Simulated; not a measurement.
# Effective band structure of GdMg3, part 2 of 2

How much of the parent's band structure survives the superstructure in GdMg3? Spin–orbit coupling is left out of the bands unless a step names it.

DFT, LDA+U, plane-wave PAW, default files, scalar-relativistic.

So far: Set-up; Unfolding onto the small cell.

## 2. Unfolding onto the small cell (continued)

The DOS has structure finer than the step of the table below, so its rows give means over 1 eV, whole bins alone (the curve runs from -24.5 to 3.08 eV). Peaks (eV: height): total -23.0: 30, -20.8: 30, -8.5: 63.5, 2.6: 49.9; Gd 4f -8.5: 63.4, 2.6: 47.0; Gd 5d -0.9: 2.22, -0.6: 2.04, 1.2: 3.85, 1.9: 2.48; Mg 3s -20.8: 0.255, -3.6: 0.956, -2.8: 1.19, 1.9: 0.519; Gd 6s -1.0: 0.395, 0.0: 0.305, 0.8: 0.499, 1.2: 0.480.

* holds the states left over by the projection beside any projected weight of its own, shared among the starred shells. DOS against E, zero at the Fermi level; means over each step; 7 of 8 lines; values in states/eV/cell:

| E (eV) | total | Gd 4f | Gd 5d | Mg 3s | Gd 6s | Mg 3p* | Gd 6p* |
| --- | --- | --- | --- | --- | --- | --- | --- |
| -24 | 0 | 0 | 0 | 0 | 0 | 0 | 0 |
| -23 | 3.00 | 0 | 6.1e-4 | 0.0184 | 3.2e-5 | 2.1e-5 | 0 |
| -22 | 0 | 0 | 0 | 0 | 0 | 0 | 0 |
| -21 | 3.00 | 0 | 7.8e-4 | 0.0255 | 4.8e-5 | 2.0e-5 | 0 |
| -20 | 0 | 0 | 0 | 0 | 0 | 0 | 0 |
| -19 | 0 | 0 | 0 | 0 | 0 | 0 | 0 |
| -18 | 0 | 0 | 0 | 0 | 0 | 0 | 0 |
| -17 | 0 | 0 | 0 | 0 | 0 | 0 | 0 |
| -16 | 0 | 0 | 0 | 0 | 0 | 0 | 0 |
| -15 | 0 | 0 | 0 | 0 | 0 | 0 | 0 |
| -14 | 0 | 0 | 0 | 0 | 0 | 0 | 0 |
| -13 | 0 | 0 | 0 | 0 | 0 | 0 | 0 |
| -12 | 0 | 0 | 0 | 0 | 0 | 0 | 0 |
| -11 | 0 | 0 | 0 | 0 | 0 | 0 | 0 |
| -10 | 0 | 0 | 0 | 0 | 0 | 0 | 0 |
| -9 | 4.05 | 4.05 | 7.2e-5 | 3.6e-4 | 5.8e-5 | 5.6e-4 | 1.9e-4 |
| -8 | 2.95 | 2.95 | 5.2e-5 | 2.2e-4 | 3.6e-5 | 3.9e-4 | 1.3e-4 |
| -7 | 0 | 0 | 0 | 0 | 0 | 0 | 0 |
| -6 | 0.241 | 0 | 0.00167 | 0.159 | 0.0788 | 2.4e-4 | 0.00132 |
| -5 | 0.679 | 0 | 0.0290 | 0.454 | 0.186 | 0.00197 | 0.00743 |
| -4 | 1.11 | 1.1e-4 | 0.150 | 0.737 | 0.202 | 0.0110 | 0.0152 |
| -3 | 1.54 | 5.2e-4 | 0.391 | 0.934 | 0.140 | 0.0469 | 0.0280 |
| -2 | 1.76 | 0.00150 | 0.785 | 0.709 | 0.120 | 0.106 | 0.0407 |
| -1 | 2.58 | 0.00461 | 1.43 | 0.256 | 0.280 | 0.458 | 0.155 |
| 0 | 2.02 | 0.00955 | 1.16 | 0.0764 | 0.237 | 0.403 | 0.135 |
| 1 | 3.11 | 0.0311 | 2.08 | 0.166 | 0.353 | 0.358 | 0.120 |
| 2 | 5.16 | 1.56 | 1.79 | 0.379 | 0.113 | 0.989 | 0.331 |

Sums over each group's atoms; a table of it gives point samples, which can step over narrow peaks. The DOS of the group by E, zero at the Fermi level; values in states/eV:

| E (eV) | Gd1: Gd 4f | Gd1: Gd 5d | Mg2: Mg 3s | Gd1: Gd 6s | Mg4: Mg 3s | Gd1: Gd 5p |
| --- | --- | --- | --- | --- | --- | --- |
| -24 | 0 | 0 | 0 | 0 | 0 | 0 |
| -23 | 0 | 0.00191 | 0.0485 | 9.9e-5 | 0.00895 | 14.9 |
| -22 | 0 | 0 | 0 | 0 | 0 | 0 |
| -21 | 0 | 0.00145 | 0.0405 | 9.0e-5 | 0.00739 | 0 |
| -20 | 0 | 0 | 0 | 0 | 0 | 0 |
| -19 | 0 | 0 | 0 | 0 | 0 | 0 |
| -18 | 0 | 0 | 0 | 0 | 0 | 0 |
| -17 | 0 | 0 | 0 | 0 | 0 | 0 |
| -16 | 0 | 0 | 0 | 0 | 0 | 0 |
| -15 | 0 | 0 | 0 | 0 | 0 | 0 |
| -14 | 0 | 0 | 0 | 0 | 0 | 0 |
| -13 | 0 | 0 | 0 | 0 | 0 | 0 |
| -12 | 0 | 0 | 0 | 0 | 0 | 0 |
| -11 | 0 | 0 | 0 | 0 | 0 | 0 |
| -10 | 0 | 0 | 0 | 0 | 0 | 0 |
| -9 | 0 | 0 | 0 | 0 | 0 | 0 |
| -8 | 0 | 0 | 0 | 0 | 0 | 0 |
| -7 | 0 | 0 | 0 | 0 | 0 | 0 |
| -6 | 0 | 7.7e-4 | 0.110 | 0.0868 | 0.0590 | 0 |
| -5 | 0 | 0.0259 | 0.292 | 0.188 | 0.163 | 0 |
| -4 | 1.0e-4 | 0.136 | 0.416 | 0.210 | 0.285 | 0 |
| -3 | 5.3e-4 | 0.365 | 0.790 | 0.157 | 0.223 | 0 |
| -2 | 0.00144 | 0.804 | 0.510 | 0.0945 | 0.186 | 0 |
| -1 | 0.00397 | 1.56 | 0.174 | 0.354 | 0.0978 | 0 |
| 0 | 0.00811 | 1.16 | 0.0641 | 0.267 | 0.0166 | 0 |
| 1 | 0.0250 | 1.91 | 0.0669 | 0.330 | 0.0702 | 0 |
| 2 | 0.319 | 2.15 | 0.260 | 0.102 | 0.155 | 0 |

Simulated valence spectra by photon energy, shown to 13 eV, since a deeper line would dwarf them at some energies; the 100 % can be that line's tail at the edge; this run's widths, added to any smearing of the DOS itself: Gaussian 0.15 eV, Lorentzian 0.2 eV plus 0.08 an eV of depth. Intensity against binding energy, zero at the Fermi level; values in % of the maximum within 13 eV:

| binding energy (eV) | 21.2 eV | 40.8 eV | 600 eV | 1486.7 eV | 5950 eV |
| --- | --- | --- | --- | --- | --- |
| -1.0 | 2.51 | 2.43 | 0.309 | 0.533 | 2.44 |
| -0.5 | 5.51 | 4.77 | 0.425 | 0.865 | 4.21 |
| 0.0 | 40.8 | 31.7 | 1.50 | 4.44 | 24.4 |
| 0.5 | 88.5 | 68.3 | 2.91 | 9.11 | 49.2 |
| 1.0 | 86.0 | 66.8 | 2.94 | 9.18 | 51.5 |
| 1.5 | 51.6 | 41.3 | 2.10 | 6.06 | 34.0 |
| 2.0 | 47.3 | 38.9 | 2.12 | 5.87 | 31.5 |
| 2.5 | 40.0 | 34.6 | 2.13 | 5.54 | 29.7 |
| 3.0 | 25.1 | 23.4 | 1.82 | 4.24 | 23.1 |
| 3.5 | 16.5 | 16.7 | 1.67 | 3.46 | 18.5 |
| 4.0 | 11.0 | 12.4 | 1.67 | 3.05 | 16.1 |
| 4.5 | 6.72 | 9.03 | 1.75 | 2.78 | 13.6 |
| 5.0 | 3.98 | 6.84 | 1.98 | 2.73 | 11.3 |
| 5.5 | 2.43 | 5.72 | 2.44 | 2.98 | 9.56 |
| 6.0 | 1.56 | 5.39 | 3.26 | 3.61 | 8.08 |
| 6.5 | 1.16 | 6.22 | 4.85 | 5.06 | 7.79 |
| 7.0 | 1.20 | 9.32 | 8.26 | 8.42 | 10.5 |
| 7.5 | 1.76 | 17.9 | 17.0 | 17.1 | 18.9 |
| 8.0 | 3.95 | 46.5 | 46.0 | 46.0 | 47.2 |
| 8.5 | 8.04 | 98.9 | 98.9 | 98.9 | 98.9 |
| 9.0 | 3.77 | 45.6 | 45.0 | 45.1 | 46.4 |
| 9.5 | 1.52 | 17.6 | 16.7 | 16.8 | 18.9 |
| 10.0 | 0.817 | 9.18 | 8.16 | 8.31 | 10.7 |
| 10.5 | 0.529 | 5.89 | 4.77 | 4.94 | 7.64 |
| 11.0 | 0.382 | 4.34 | 3.12 | 3.31 | 6.28 |
| 11.5 | - | 3.54 | 2.21 | 2.41 | 5.68 |
| 12.0 | - | 3.11 | 1.65 | 1.88 | 5.49 |
| 12.5 | - | 2.90 | 1.29 | 1.54 | 5.55 |

Maxima picked by a test of local sharpness, so broad peaks and shoulders can be missing; peaks within 0.45 eV of a curve's cut are left out. Valence peaks, by row:

| photon energy (eV) | binding energy (eV) | height (% of the maximum within 13 eV) | main shell | its share (%) |
| --- | --- | --- | --- | --- |
| 21.2 | 8.5 | 8.134 | Gd 4f | 96.39 |
| 21.2 | 0.8 | 100 | Gd 5d | 98.69 |
| 40.8 | 23 | 81.1 | Gd 5p | 99.79 |
| 40.8 | 20.85 | 88.26 | Gd 5p | 99.74 |
| 40.8 | 8.5 | 100 | Gd 4f | 98.94 |
| 40.8 | 0.8 | 77.05 | Gd 5d | 94.47 |
| 600 | 8.5 | 100 | Gd 4f | 99.95 |
| 1487 | 23 | 15.58 | Gd 5p | 99.31 |
| 1487 | 20.85 | 16.98 | Gd 5p | 99.13 |
| 1487 | 8.5 | 100 | Gd 4f | 99.8 |
| 1487 | 0.8 | 10.37 | Gd 5d | 87.64 |
| 5950 | 23 | 215.9 | Gd 5p | 99.92 |
| 5950 | 20.85 | 234.9 | Gd 5p | 99.9 |
| 5950 | 8.5 | 100 | Gd 4f | 97.6 |
| 5950 | 0.85 | 57.16 | Gd 5d | 81.24 |

Shapes are the site's partial DOS without matrix elements, which overweights lines from ligand s bands. Intensity, Mg L2,3 against emission energy less the core level's binding energy, zero at the Fermi level; read off at these points:

emission energy less the core level's binding energy (eV), intensity, Mg L2,3 (% of the unpolarised maximum) and a bar:
```
    -24.0        0.5 
    -23.0        0.8 
    -22.0        0.7 
    -21.0        1.1 
    -20.0        0.7 
    -19.0        0.3 
    -18.0        0.2 
    -17.0        0.2 
    -16.0        0.1 
    -15.0        0.2 
    -14.0        0.2 
    -13.0        0.2 
    -12.0        0.2 
    -11.0        0.3 
    -10.0        0.4 
     -9.0        0.7 
     -8.0        1.2 
     -7.0        3.1 #
     -6.0       18.1 #####
     -5.0       45.2 ##############
     -4.0       71.8 ######################
     -3.0       95.2 #############################
     -2.7       99.9 ##############################
     -2.0       75.3 #######################
     -1.0       30.8 #########
      0.0        6.6 ##
      1.0        0.9
```

Sums over each group's atoms; left-over states aren't shared out by site. Site centres, by row:

| group | element | shell | occupied states | centre of occupied part (eV) | centre up to the window's top (eV) |
| --- | --- | --- | --- | --- | --- |
| Gd1 | Gd | 6s | 1.107 | -2.857 | -1.419 |
| Gd1 | Gd | 5p | 5.95 | -21.93 | -21.93 |
| Gd1 | Gd | 5d | 3.407 | -1.446 | 0.2931 |
| Gd1 | Gd | 4f | 7.008 | -8.484 | -3.064 |
| Mg2 | Mg | 3s | 2.258 | -3.462 | -2.42 |
| Mg4 | Mg | 3s | 1.075 | -3.495 | -2.098 |

Shapes are the site's partial DOS without matrix elements, which overweights lines from ligand s bands. Emission peaks, by row:

| line | energy (eV) | height (%) |
| --- | --- | --- |
| Mg L2,3 | -2.7 | 100 |

Spin density in the ac plane of the conventional cell at fractional y = 0.000, with atoms of Gd and Mg within 0.2 Å of it.

Values in e/Å³, 11 rows by 16 columns, each cell a mean:
```
 6  1  0  0  0  0  0  0  0  0  0  0  0  0  0  4
 0  0  0  0  0  0  0  0  0  0  0  0  0  0  0  0
 0  0  0  0  0  0  0  0  0  0  0  0  0  0  0  0
 0  0  0  0  0  0  0  0  0  0  0  0  0  0  0  0
 0  0  0  0  0  0  0  2  3  1  0  0  0  0  0  0
 0  0  0  0  0  0  1  8 11  2  0  0  0  0  0  0
 0  0  0  0  0  0  0  1  1  0  0  0  0  0  0  0
 0  0  0  0  0  0  0  0  0  0  0  0  0  0  0  0
 0  0  0  0  0  0  0  0  0  0  0  0  0  0  0  0
 0  0  0  0  0  0  0  0  0  0  0  0  0  0  0  0
 9  2  0  0  0  0  0  0  0  0  0  0  0  0  1  6
```
Columns run along a (7.3 Å), rows up along c (7.3 Å), edges of the conventional cell, whose origin can differ from the input's. Atoms in or near the plane, at fractional coordinates: Gd at (0.00, 0.00), Gd at (0.50, 0.50), Mg at (0.50, 0.00), Mg at (0.00, 0.50).

Electrostatic potential energy in the ac plane of the conventional cell at fractional y = 0.000, with atoms of Gd and Mg within 0.2 Å of it. With pseudopotentials it is smooth inside the atoms' cores, unlike the true potential.

Ten even steps from '_' (-47 eV) to '@' (11 eV), each cell a mean:
```
__..==%%@@@@@@%%++____::##@@@@@@%%**::__
::--**%%@@@@@@@@##++==**%%@@@@@@@@##==::
**##%%@@@@@@@@@@@@%%%%%%@@@@@@@@@@@@##**
%%@@@@@@@@@@@@@@@@@@@@@@@@@@@@@@@@@@@@%%
@@@@@@@@@@@@@@@@@@@@@@@@@@@@@@@@@@@@@@@@
@@@@@@@@@@@@@@@@@@@@@@@@@@@@@@@@@@@@@@@@
@@@@@@@@@@@@@@@@%%%%%%%%@@@@@@@@@@@@@@@@
##%%@@@@@@@@@@%%**====++##@@@@@@@@@@%%##
..==%%@@@@@@@@##--....::++%%@@@@@@%%**::
__..##@@@@@@%%**::____..==%%@@@@@@%%==__
__::##@@@@@@%%**::____..==%%@@@@@@%%++__
==**%%@@@@@@@@##==::::--**%%@@@@@@@@##++
%%%%@@@@@@@@@@@@##****##%%@@@@@@@@@@@@%%
@@@@@@@@@@@@@@@@@@%%%%@@@@@@@@@@@@@@@@@@
@@@@@@@@@@@@@@@@@@@@@@@@@@@@@@@@@@@@@@@@
@@@@@@@@@@@@@@@@@@@@@@@@@@@@@@@@@@@@@@@@
%%%%@@@@@@@@@@@@@@@@@@@@@@@@@@@@@@@@%%%%
==++##@@@@@@@@@@%%####%%@@@@@@@@@@%%**==
..::++%%@@@@@@%%**::..==%%@@@@@@@@##--..
__..==%%@@@@@@%%==____..##@@@@@@%%**::__
```
Columns run along a (7.3 Å; values clipped at the 3rd and 97th percentile), rows up along c (7.3 Å), edges of the conventional cell, whose origin can differ from the input's. Atoms in or near the plane, at fractional coordinates: Gd at (0.00, 0.00), Gd at (0.50, 0.50), Mg at (0.50, 0.00), Mg at (0.00, 0.50).

ELF in the ac plane of the conventional cell at fractional y = 0.000, with atoms of Gd and Mg within 0.2 Å of it. It is the smooth field of the valence electrons, not physical close to the nuclei.

Values, 11 rows by 16 columns, each cell a mean:
```
0.71 0.74 0.33 0.16 0.39 0.33 0.14 0.31 0.33 0.19 0.21 0.43 0.23 0.21 0.62 0.75
0.39 0.26 0.19 0.37 0.56 0.58 0.39 0.21 0.18 0.30 0.53 0.59 0.45 0.24 0.22 0.36
0.23 0.31 0.47 0.61 0.64 0.58 0.44 0.32 0.30 0.39 0.53 0.63 0.63 0.53 0.37 0.25
0.26 0.40 0.57 0.62 0.52 0.30 0.18 0.22 0.25 0.19 0.24 0.44 0.60 0.61 0.48 0.29
0.27 0.16 0.28 0.47 0.27 0.18 0.52 0.76 0.75 0.65 0.28 0.19 0.43 0.40 0.14 0.24
0.32 0.28 0.15 0.38 0.19 0.24 0.71 0.66 0.52 0.78 0.41 0.14 0.34 0.26 0.17 0.36
0.19 0.14 0.37 0.52 0.33 0.18 0.41 0.67 0.70 0.53 0.21 0.24 0.47 0.46 0.20 0.18
0.33 0.46 0.59 0.63 0.57 0.38 0.22 0.17 0.17 0.18 0.31 0.52 0.63 0.61 0.51 0.36
0.17 0.23 0.39 0.57 0.64 0.60 0.50 0.38 0.35 0.45 0.57 0.64 0.61 0.47 0.28 0.18
0.56 0.39 0.19 0.30 0.52 0.53 0.29 0.15 0.15 0.21 0.46 0.56 0.39 0.19 0.29 0.52
0.59 0.77 0.38 0.15 0.36 0.28 0.14 0.36 0.33 0.25 0.17 0.40 0.20 0.22 0.68 0.72
```
Columns run along a (7.3 Å), rows up along c (7.3 Å), edges of the conventional cell, whose origin can differ from the input's. Atoms in or near the plane, at fractional coordinates: Gd at (0.00, 0.00), Gd at (0.50, 0.50), Mg at (0.50, 0.00), Mg at (0.00, 0.50).

The spectra weight each projected shell by its atomic cross section (Dirac–Hartree–Slater) and angular factor, for unpolarised light with the analyser at 60° from the beam. Broadening, on top of any smearing of the DOS itself: a Gaussian of 0.15 eV and a Lorentzian of 0.2 eV plus 0.08 times the binding energy (full widths), Fermi edge at 20 K. Curves are cut 10 eV under the photon energy, above any shell that the free atom's threshold puts out of reach, or at the lower edge of the window: 11.2 eV at 21.2 eV, 24.6 eV at 40.8 eV, 24.6 eV at 600 eV, 24.6 eV at 1486.7 eV and 24.6 eV at 5950 eV. A star in tables and legends marks shells that hold the states left over by the projection (5.3 % of the filled ones), a stand-in for orbitals that the files don't project on. Dipole terms alone, which is rough above 3 keV; no background, satellites or final-state effects.

How the area divides among the shells (%):

| shell | 21.2 eV | 40.8 eV | 600 eV | 1486.7 eV | 5950 eV |
| --- | --- | --- | --- | --- | --- |
| Gd 6s | 0.1 | 0.2 | 0.2 | 0.6 | 1.8 |
| Gd 5p | 0.0 | 57.3 | 10.7 | 33.0 | 79.6 |
| Gd 5d | 91.5 | 20.9 | 3.3 | 7.9 | 7.0 |
| Gd 4f | 4.8 | 18.6 | 84.6 | 56.6 | 9.6 |
| Mg 3s | 3.1 | 2.6 | 1.2 | 1.8 | 1.9 |

Cross sections used, in Mb an electron:

| shell | 21.2 eV | 40.8 eV | 600 eV | 1486.7 eV | 5950 eV |
| --- | --- | --- | --- | --- | --- |
| Gd 6s | 0.013 | 0.017 | 7.4e-4 | 1.7e-4 | 1.4e-5 |
| Gd 5p | - | 1.1 | 0.0074 | 0.0019 | 1.2e-4 |
| Gd 5d | 3.8 | 0.69 | 0.0039 | 7.8e-4 | 1.8e-5 |
| Gd 4f | 0.093 | 0.31 | 0.049 | 0.0028 | 1.3e-5 |
| Mg 3s | 0.12 | 0.085 | 0.0013 | 1.8e-4 | 4.8e-6 |

States with weight above 0.08 nearest the zero at Γ of the zone, within the window kept, -8.5 to 3.0 eV (levels that the program groups as degenerate share a row):

| E (eV) | weight, total | spin |
| --- | --- | --- |
| -6.35 | 0.94 | up |
| -6.20 | 0.93 | down |
| -0.89 | 0.22 | up |
| -0.48 | 0.16 | down |
| 0.57 | 0.16 | up |
| 1.17 | 0.13 | down |
| 1.84 | 0.10 | down |
| 1.94 | 0.21 | down |
| 2.60 | 0.79 | down |
| 2.86 | 0.59 | down |

States with weight above 0.08 nearest the zero at H of the zone, within the window kept, -8.5 to 3.0 eV (levels that the program groups as degenerate share a row):

| E (eV) | weight, total | spin |
| --- | --- | --- |
| -8.48 | 0.76 | up |
| -8.47 | 0.74 | up |
| -0.89 | 0.10 | up |
| 0.57 | 1.55 | up |
| 1.17 | 1.65 | down |
| 1.84 | 0.11 | down |
| 1.94 | 0.94 | down |
| 2.11 | 0.72 | up |
| 2.60 | 0.73 | down |
| 2.86 | 0.65 | down |

States with weight above 0.08 nearest the zero at N of the zone, within the window kept, -8.5 to 3.0 eV (levels that the program groups as degenerate share a row):

| E (eV) | weight, total | spin |
| --- | --- | --- |
| -2.31 | 0.47 | up |
| -2.04 | 0.48 | down |
| -0.56 | 0.92 | up |
| -0.41 | 0.90 | down |
| -0.15 | 0.41 | up |
| 0.26 | 0.41 | down |
| 1.30 | 0.43 | up |
| 1.47 | 0.10 | up |
| 2.10 | 0.40 | down |
| 2.25 | 0.09 | down |

States with weight above 0.08 nearest the zero at P of the zone, within the window kept, -8.5 to 3.0 eV (levels that the program groups as degenerate share a row):

| E (eV) | weight, total | spin |
| --- | --- | --- |
| -0.89 | 1.34 | up |
| -0.48 | 1.38 | down |
| 0.57 | 0.14 | up |
| 1.17 | 0.11 | down |
| 1.84 | 0.40 | down |
| 1.94 | 0.93 | down |
| 2.11 | 1.11 | up |
| 2.44 | 0.50 | up |
| 2.60 | 0.74 | down |
| 2.86 | 0.88 | down |

At the Fermi level the DOS is 2.11 states/eV a cell.

## 3. Results

| Quantity | Value |
| --- | --- |
| least gap of the main run, on its meshes and path | under 0.05 eV or none |
| weight of the stored levels near the edges (6 eV each way at most) held by levels of under half a state | 47 %, in 14.5 levels a point |
| strongest listed peak within 13 eV of the zero, at 1486.7 eV | 8.5 eV binding, mostly Gd 4f |
| strongest listed peak within 13 eV of the zero, at 21.2 eV | 0.8 eV binding, mostly Gd 5d |
| Gd 4f centre of the filled part | -8.48 eV (7.0 states an atom) |

What this shows: In GdMg3, 25 % of the unfolded weight of the stored levels near the edges (6 eV each way at most) lies in levels of weight 0.8 or more, which follow one band of the small cell, and 47 % in levels under 0.5; close or degenerate levels can share a band's weight without a visible splitting, and the cell has no clear gap on its mesh. At 21.2 eV the valence spectrum has its highest listed peak within 10.8 eV at 0.8 eV (Gd 5d). At 1486.7 eV the valence spectrum has its highest listed peak within 13 eV at 8.5 eV (Gd 4f). The shell named is the one with most of the intensity, cross sections included, not always the one with most states there. The state is magnetic, reached from one typed start; no other magnetic start was tried. Band theory can't give the multiplets or the screened and unscreened peaks that open f shells show in photoemission, so the f part is a rough guide. Spin–orbit coupling is left out, which matters for the heavy atoms here. The small cell is a construct: the lattice that results if the sites told apart by the superstructure are taken as alike. No such crystal need exist. Point labels of the unfolded spectra are those of the small cell's ideal zone; band tables of other cells use their own zones, and a strained cell shifts the points a little. In an ordered cell, fractional weights come from the new period, which folds the small cell's bands onto each other and mixes them.

Run time: 9.4 s on 4 threads of Intel Xeon Platinum 8488C (Sapphire Rapids), shared host (SCF, states at listed k-points, bands and DOS, LDA+U, spin-polarised, GdMg3, 4 atoms, k-mesh 8×8×8, cutoff 420 eV, dense mesh 12×12×12).

[Logs are printed without paths, hosts, clocks, repeated set-up lines and the standing remarks that a program may print on its own settings, such as how far it seeks lower states.]

[Hosts, paths, dates, database ids (printed as entryN), source tags and the programs' standing remarks are cut or masked in the printed files.]

[Maps of the electrostatic potential energy from the program leave out the sawtooth potential of an applied field or a dipole correction, so their vacuum need not be flat; work functions include it.]
